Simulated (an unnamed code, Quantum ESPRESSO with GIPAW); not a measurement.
# Solid-state NMR of Ca3(PO4)2 by GIPAW, part 2 of 2

Wanted: NMR shieldings and quadrupolar couplings for each site of Ca3(PO4)2.

Quantum ESPRESSO with GIPAW; PBEsol.

So far. Step 3 (GIPAW: job nmr): In this run the largest span is that of Ca(2) (site symmetry 2), with principal values 1023, 1098 and 1180 ppm.

**4. Field gradients**

Level of this step: DFT, PBEsol, plane-wave PAW, default files, scalar-relativistic, field gradients (unnamed code).

43Ca and 17O have a quadrupole moment, which couples to the field gradient and broadens the lines. The gradient is a property of the ground-state density and needs no response; it is taken from a second code that counts the whole PAW charge. C_Q = eQV_zz/h, with Q = -0.0408 barn for 43Ca, -0.02558 barn for 17O.

This step: DFT, PBEsol, plane-wave PAW, default files (PAW set soft_2), scalar-relativistic, field gradients (unnamed code), on the same atoms.

Input file input.yaml:

```yaml
crystal:
  lattice:
    - [2.810855, -4.460059, 0.0]
    - [2.810855, 4.460059, 0.0]
    - [-0.067872, 0.0, 7.233495]
  atoms:
    - { symbol: Ca, position: [0.0084845877, 0.9913186261, 0.2730380059] }
    - { symbol: Ca, position: [0.0086813739, 0.9915154123, 0.7269619941] }
    - { symbol: Ca, position: [0.6881547059, 0.3118452941, 0.0] }
    - { symbol: P, position: [0.3471568078, 0.6528431922, 0.0] }
    - { symbol: P, position: [0.6516354258, 0.3483645742, 0.5] }
    - { symbol: O, position: [0.2309953486, 0.3192886524, 0.9945826886] }
    - { symbol: O, position: [0.6807113476, 0.7690046514, 0.0054173114] }
    - { symbol: O, position: [0.258627629, 0.7624805105, 0.8285010499] }
    - { symbol: O, position: [0.2375194895, 0.741372371, 0.1714989501] }
    - { symbol: O, position: [0.7436740992, 0.2476840542, 0.3189837824] }
    - { symbol: O, position: [0.7523159458, 0.2563259008, 0.6810162176] }
    - { symbol: O, position: [0.3247506279, 0.2207603887, 0.5014480658] }
    - { symbol: O, position: [0.7792396113, 0.6752493721, 0.4985519342] }
kpoints:
  mp_grid: { grid: [4, 4, 3] }
scf:
  occupations: { method: fixed }
hamiltonian:
  xc: pbesol
  pseudopotentials: { kind: paw, frozen_core: stored }
output:
  forces: false
  stress: false
  efg: { quadrupole_moments_barn: { Ca: -0.0408, O: -0.02558 } }
```

Launch:

```
dft run input.yaml --threads 4 --pin off --max-ram 16384MiB --backend cpu --events-out ev --progress --plain --runs-dir out
```

The log of the run:

```text
[... set-up, SCF cycles and energies left out ...]
--- PAW observables at the nuclei: V_zz in 10²¹ V/m², potentials from the cell's mean, atoms counted from 1 ---
  atom   1  Ca V_zz =    -2.180017   η = 0.6016   by run symmetry: allowed   C_q = +2.1507 MHz
  atom   2  Ca V_zz =    -2.180017   η = 0.6016   by run symmetry: allowed   C_q = +2.1507 MHz
  atom   3  Ca V_zz =    -3.790913   η = 0.6086   by run symmetry: allowed   C_q = +3.7399 MHz
  atom   4  P  V_zz =    +2.605993   η = 0.6562   by run symmetry: allowed
  atom   5  P  V_zz =    -0.819012   η = 0.7918   by run symmetry: allowed
  atom   6  O  V_zz =    +7.839404   η = 0.3609   by run symmetry: allowed   C_q = -4.8488 MHz
  atom   7  O  V_zz =    +7.839404   η = 0.3609   by run symmetry: allowed   C_q = -4.8488 MHz
  atom   8  O  V_zz =    +7.608076   η = 0.4408   by run symmetry: allowed   C_q = -4.7058 MHz
  atom   9  O  V_zz =    +7.608076   η = 0.4408   by run symmetry: allowed   C_q = -4.7058 MHz
  atom  10  O  V_zz =    +9.842953   η = 0.4182   by run symmetry: allowed   C_q = -6.0881 MHz
  atom  11  O  V_zz =    +9.842953   η = 0.4182   by run symmetry: allowed   C_q = -6.0881 MHz
  atom  12  O  V_zz =    +9.264203   η = 0.1861   by run symmetry: allowed   C_q = -5.7301 MHz
  atom  13  O  V_zz =    +9.264203   η = 0.1861   by run symmetry: allowed   C_q = -5.7301 MHz
[the lines on potentials at the nuclei are left out]
```

Run time: 5.2 s. Hardware: 4 threads of Arm Neoverse V1, shared host; peak memory 0.52 GiB.

Among nuclei of half-integer spin the second-order effect is largest for 17O on O(3) (spin 5/2, C_Q -6.09 MHz): at 9.4 T it moves the centre of gravity of the MAS line by -80 ppm from δ_iso, and by a quarter of that at twice the field, by δ_Q = −(3/40)(C_Q/ν0)²(1 + η²/3)[I(I+1) − 3/4]/[I²(2I−1)²] × 10⁶ ppm with ν0 = 54.3 MHz.

**5. From shieldings to shifts**

Spectra are read against a reference compound, and shifts rise as shieldings fall. A slope other than one corrects for the functional's tendency to overstate or understate differences of shielding.

Shifts follow from reference lines fitted to measured solids with this functional and these files. 31P: δ = (270.4 − σ) / 1.153, zero at H3PO4 85%, fitted to 9 measured values, from AlPO4, BPO4, CaP2H6O9, CsH2PO4, GaPO4, Li3PO4, Na2PHO4 and NH4H2PO4, with a scatter of 1.1 ppm r.m.s., on σ without the shape term; 43Ca: δ = (1116 − σ) / 1.218, zero at aqueous Ca2+, fitted to 5 measured values, from CaCl2, CaCrO4, Ca(OH)2, CaSO4·2H2O and CaO, with a scatter of 6.0 ppm r.m.s., with σ taken with the shape term of a sphere (7.8 ppm here). Kinds of site that fitted badly were split off after the misses were seen, so the scatter is that of the points kept.

Covalently bonded atoms count as neighbours within 1.18 times the sum of their radii. Otherwise a cation's neighbours lie within 1.2 times its shortest bond (1.3 for large cations, each anion's radius taken off where they differ), and an anion's are the cations that count it.

| site | atom no. | atoms in cell | surroundings | bonds (Å) | δ_iso (ppm) | C_Q (MHz) | η_Q |
| --- | --- | --- | --- | --- | --- | --- | --- |
| Ca(1) | 1 | 2 | CaO6 | 2.26 to 2.59 | 37 | 2.15 | 0.60 |
| Ca(2) | 3 | 1 | CaO8 | 2.37 to 3.05 | 7 | 3.74 | 0.61 |
| P(1) | 4 | 1 | PO4, Q0 | 1.52 to 1.59 | -0.7 | - | - |
| P(2) | 5 | 1 | PO4, Q0 | 1.56 to 1.57 | -6.3 | - | - |
| O(1) | 6 | 2 | non-bridging on P; 5 neighbours | 1.59 to 2.85 | - | -4.85 | 0.36 |
| O(2) | 8 | 2 | non-bridging on P; 3 neighbours | 1.52 to 3.05 | - | -4.71 | 0.44 |
| O(3) | 10 | 2 | non-bridging on P; 3 neighbours | 1.57 to 2.37 | - | -6.09 | 0.42 |
| O(4) | 12 | 2 | non-bridging on P; 3 neighbours | 1.56 to 2.28 | - | -5.73 | 0.19 |

By surroundings the Ca shifts are 8-coordinate: 7; 6-coordinate: 37 ppm. The 2 P sites spread over 6.5 ppm in shielding, from P(1) (least shielded) to P(2). The 4 O sites spread over 18.1 ppm in shielding, from O(4) (least shielded) to O(1).

Simulated spectrum: 31P MAS at 30 kHz, 9.4 T (162.2 MHz), lines broadened by 1.2 ppm; rigid lattice, with dipolar and J couplings left out. Lines over 1.5 % of the strongest (ppm: area): -0.7: 0.99, -6.3: 1.00.

At this broadening the 2 isotropic lines are resolved.

Simulated spectrum: 43Ca fast MAS, 9.4 T (27.0 MHz), central transition to second order, lines broadened by 3 ppm; rigid lattice, with dipolar and J couplings and satellite transitions left out.

δ (ppm), intensity and a bar:
```
     54.3       0.00 
     48.2       0.00 
     42.1       0.01 
     36.0       0.20 ######
     30.4       0.50 ###############
     24.3       0.77 #######################
     22.0       0.96 #############################
     18.2       0.83 #########################
     14.5       1.00 ##############################
     12.6       0.77 #######################
      6.5       0.35 ###########
      0.4       0.23 #######
     -5.2       0.15 ####
    -11.3       0.08 ##
    -17.4       0.09 ###
    -23.5       0.10 ###
    -29.1       0.11 ###
    -35.2       0.15 ####
    -38.9       0.19 ######
    -41.3       0.16 #####
    -46.9       0.14 ####
    -53.0       0.14 ####
    -59.1       0.16 #####
    -63.3       0.22 #######
    -64.7       0.18 #####
    -70.8       0.08 ##
    -76.9       0.07 ##
    -83.0       0.06 ##
    -88.6       0.05 ##
    -94.7       0.05 #
   -100.8       0.04 #
   -106.4       0.02 #
   -112.5       0.02 #
   -118.6       0.02 
   -124.2       0.01 
   -130.3       0.00 
   -136.4       0.00 
   -142.0       0.00
```

Most prominent maxima (ppm: height): 22.0: 0.96, 14.5: 1.00, -38.9: 0.19, -63.3: 0.22.

**6. Outcome**

| Property | Result |
| --- | --- |
| 31P shift | -0.7, -6.3 ppm |
| 43Ca shift | 37, 7 ppm |
| 43Ca size of C_Q | 2.15, 3.74 MHz |
| 17O shielding without shape term | 73.9, 80.8, 88.2, 92.0 ppm |
| 17O size of C_Q | 5.73, 4.71, 6.09, 4.85 MHz |

31P has 2 sites, in the ratio 1:1: P(1) (PO4, Q0) at a shift of -0.7 and P(2) (PO4, Q0) at a shift of -6.3 ppm. 43Ca has 2 sites, in the ratio 2:1: Ca(1) (CaO6) at a shift of 37 and Ca(2) (CaO8) at a shift of 7 ppm. No sound run at another cutoff or mesh is at hand, so convergence rests on the f-sum rule and on experience with these files. Semilocal functionals place the empty 3d states of Ca too low, which is known to deshield neighbouring O too much. In PBE checks against another PAW code, field gradients made this way came out (cores as stored) 4 to 9 % larger on O (three silicas and corundum) and 6 % smaller on Al (corundum alone). This build of gipaw.x prints that it is not audited and that its numbers are no references by themselves. It also reports spline_ps as false although the input sets it; why was not traced. The field gradients use PAW files made for PBE.

[Banner, clock, file and message-heading lines were taken out of the pw.x and gipaw.x logs.]

[Logs are printed without paths, hosts, clocks, repeated set-up lines and the standing remarks that a program may print on its own settings, such as how far it seeks lower states.]

[Hosts, paths, dates, database ids (printed as entryN), source tags and the programs' standing remarks are cut or masked in the printed files.]

[Where no reference line passes its bar on scatter, no shift is given, so a measured shift of this compound may stand uncompared.]

[This study's Quantum ESPRESSO runs used a patched development version (8.0dev).]
